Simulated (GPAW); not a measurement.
# BeTe: plasmons and their dispersion

Aim: the loss function of BeTe against energy and momentum transfer, as electron energy-loss or inelastic X-ray scattering sees it. The cell comes from an older database entry, whose edges can differ from later determinations, mostly by under a per cent.

Calculated with GPAW 26.7.0; DFT, PBE, plane-wave PAW (GPAW data sets), scalar-relativistic, RPA, finite momentum transfer.

The database entry behind the starting cell differs from later determinations by our own check (an axis about 1.5 % short against later determinations), so it need not match the best structure at ambient conditions.

**1. Starting point**

It takes space group F-43m (No. 216, cubic). The conventional cell has a = 5.540 Å, b = 5.540 Å, c = 5.540 Å, α = 90.00°, β = 90.00°, γ = 90.00°. Te has 4 Be at 2.40 Å nearest. Nearest to Be lie 4 Te at 2.40 Å. Farther neighbours and most contacts between anions are not listed.

As a file:

```xyz
2
Lattice="0.0000 2.7700 2.7700 2.7700 0.0000 2.7700 2.7700 2.7700 0.0000" Properties=species:S:1:pos:R:3 pbc="T T T"
Te    4.1550    4.1550    4.1550
Be    0.0000    0.0000    0.0000
```

**2. Bands for the response**

The response needs many more empty bands than the density does.

This step: DFT, PBE, plane-wave PAW (GPAW data sets), scalar-relativistic, bands at fixed density (GPAW 26.7.0).

Contents of nscf.py:

```python
from ase.dft.bandgap import bandgap
from gpaw import GPAW, FermiDirac

calc = GPAW('gs.gpw').fixed_density(kpts={'size': (11, 11, 11), 'gamma': True}, nbands=43, convergence={'bands': 37},
                                    occupations=FermiDirac(0.001), txt='nscf.txt')
print('gap (eV)', bandgap(calc, output=None)[0])
print('direct gap (eV)', bandgap(calc, direct=True, output=None)[0])
print('top band over the Fermi level (eV)', min(calc.get_eigenvalues(kpt=k)[36] for k in range(len(calc.get_ibz_k_points()))) - calc.get_fermi_level())
calc.write('full.gpw', mode='all')
```

Command:

```
$ OMP_NUM_THREADS=1 python nscf.py
```

Numbers of over 12 decimals in the logs are rounded to 6 here.

Log:

```text
Diagonalizing LCAO Hamiltonian
Converting LCAO to pw mode
convergence criteria:
- Maximum integral of absolute [eigenst]ate change: 4e-08 eV^2 / valence electron
maximum number of iterations: 150

SCF iterations
|iter     |      energy | eigst |  dens |
|iter:   1||             | +4.02 |       |
|iter:   2||             | +2.70 |       |
|iter:   3||             | +1.68 |       |
[...]
|iter:  17||             | -6.90 |       |
|iter:  18||             | -7.25 |       |
|iter:  19||             | -7.59c|       |
SCF steps: 19
  __  _  _
 | _ |_)|_||  |
 |__||  | ||/\| - 26.7.0

Versions:
  Python: 3.12.14
  ASE:    3.29.0
  Numpy:  2.5.5
  Scipy:  1.18.1
  Libxc:  7.0.0

Input parameters:
  mode=PW(ecut=500.0),
  convergence={'bands': 37},
  gpts=array([21, 21, 21]),
  kpts=MonkhorstPack(size=(11, 11, 11), gamma=True),
  maxiter=150,
  nbands=43,
  occupations=Occupations(name='fermi-dirac', width=0.001, fixmagmom=False),
  parallel={},
  xc=XC(name='PBE')

--- standard output ---
gap (eV) 1.883276
direct gap (eV) 3.584822
top band over the Fermi level (eV) 38.284895
```

Run time: 97 s. Hardware: 1 thread of Arm Neoverse V1, shared host; peak memory 0.18 GiB.

Read-outs, printed or worked out from the files:

* gap on the k-mesh: 1.883 eV
* direct gap on the mesh: 3.585 eV

**3. Loss at finite momentum**

The inverse dielectric function at finite momentum is what electrons and inelastic X-rays measure.

This step: DFT, PBE, plane-wave PAW (GPAW data sets), scalar-relativistic, RPA, finite momentum transfer (GPAW 26.7.0).

Contents of eels.py:

```python
import numpy as np
from gpaw.response.df import DielectricFunction

df = DielectricFunction('full.gpw', frequencies={'type': 'nonlinear', 'domega0': 0.03, 'omega2': 8},
                        ecut=50,
                        eta=0.15,
                        nbands=37,
                        txt='df.txt')
for i, q_c in enumerate([[0.0909090909, 0.0000000000, 0.0000000000], [0.1818181818, 0.0000000000, 0.0000000000], [0.2727272727, 0.0000000000, 0.0000000000], [0.3636363636, 0.0000000000, 0.0000000000], [0.4545454545, 0.0000000000, 0.0000000000]]):
    df.get_eels_spectrum(xc='RPA', q_c=np.array(q_c), filename=f'eels_{i}.csv')
```

Command:

```
$ OMP_NUM_THREADS=1 python eels.py
```

Log:

```text
Using integrator: PointIntegrator
NonLinearFrequencyDescriptor(from 0.000 to 55.235 eV, 478 points)
Nonperiodic BCs:  [False False False]
Using integrator: PointIntegrator
NonLinearFrequencyDescriptor(from 0.000 to 55.235 eV, 478 points)
Nonperiodic BCs:  [False False False]

Calculating chi0 body with:
    Ground state adapter containing:
    Number of spins: 1
    Number of kpoints: 1331
    Number of irreducible kpoints: 56
    Number of completely occupied states: 4
    Number of partially occupied states: 4

    Linear response parametrization:
    q_c: [0.0909090909, 0.0, 0.0]
    Number of frequency points: 478
    Planewave cutoff: 50.0
    Number of bands: 37
    Number of planewaves: 30
    Broadening (eta): 0.15

Integrating chi0 body.

Symmetries of q_c:
    Direct symmetries (Uq -> q): 6
    Indirect symmetries (TUq -> q): 0
In total 6 allowed symmetries.

286 groups of equivalent kpoints. 78.512397% reduction.

Integral kind: spectral function
```

It took 59 s on 1 thread; peak memory 0.2 GiB.

Numbers from this step:

| Item | Value |
| --- | --- |
| centre of weight of the strongest loss peak in the window | 18.01 eV |

The momentum lies along (-0.58, 0.58, 0.58). The loss function −Im 1/ε(q,E) by energy loss; read off at these points:

```tsv
energy loss (eV)	q = 0.18 Å⁻¹	q = 0.36 Å⁻¹	q = 0.54 Å⁻¹	q = 0.71 Å⁻¹	q = 0.89 Å⁻¹
0.0	0	0	0	0	0
2.0	0.00260	0.00242	0.00219	0.00193	0.00170
4.0	0.0183	0.0156	0.0130	0.0124	0.0115
6.0	0.0742	0.0527	0.0454	0.0398	0.0402
8.0	0.123	0.154	0.129	0.0995	0.0882
10.0	0.236	0.280	0.301	0.208	0.188
12.0	0.491	0.465	0.486	0.459	0.393
14.0	0.961	0.861	0.644	0.469	0.399
16.0	1.90	1.75	1.37	1.02	0.779
18.0	3.82	3.47	3.16	2.15	1.70
19.0	2.79	2.66	2.47	2.55	1.81
20.0	1.54	1.66	2.04	1.97	1.70
22.0	0.865	0.951	1.14	1.33	1.47
24.0	0.552	0.572	0.673	0.779	1.06
26.0	0.393	0.410	0.480	0.583	0.759
28.0	0.265	0.297	0.336	0.384	0.449
30.0	0.158	0.188	0.217	0.241	0.278
32.0	0.105	0.115	0.113	0.125	0.143
34.0	0.0709	0.0683	0.0687	0.0787	0.0922
36.0	0.0412	0.0416	0.0486	0.0565	0.0680
```

The loss function −Im 1/ε(q,E) (q = 0.18 Å⁻¹) has its highest peak at 17.9 eV.

**4. What came out**

```yaml
centre_of_weight_of_the_strongest_loss_peak_in_the_window: 18.0 eV
```

**Reading.** At q = 0.18 Å⁻¹ the loss function has distinct maxima near 17.9 eV. Loss at finite momentum: the centre of weight of the main loss peak, taken over the points above half height, moves from 18.0 eV at q = 0.18 Å⁻¹ to 20.1 eV at 0.89 Å⁻¹. Heights and fine structure depend on the k-mesh and the broadening typed. Spin-orbit coupling is left out although heavy atoms are present. The window ends at 36 eV, and stronger loss can lie above it. Excitons are missing, and the PBE gap sets the onset of loss too low as a rule.

[Machine, clock and banner lines and Python warnings are left out of the logs.]

[Logs are printed without paths, hosts, clocks, repeated set-up lines and the standing remarks that a program may print on its own settings, such as how far it seeks lower states.]

[Hosts, paths, dates, database ids (printed as entryN), source tags and the programs' standing remarks are cut or masked in the printed files.]
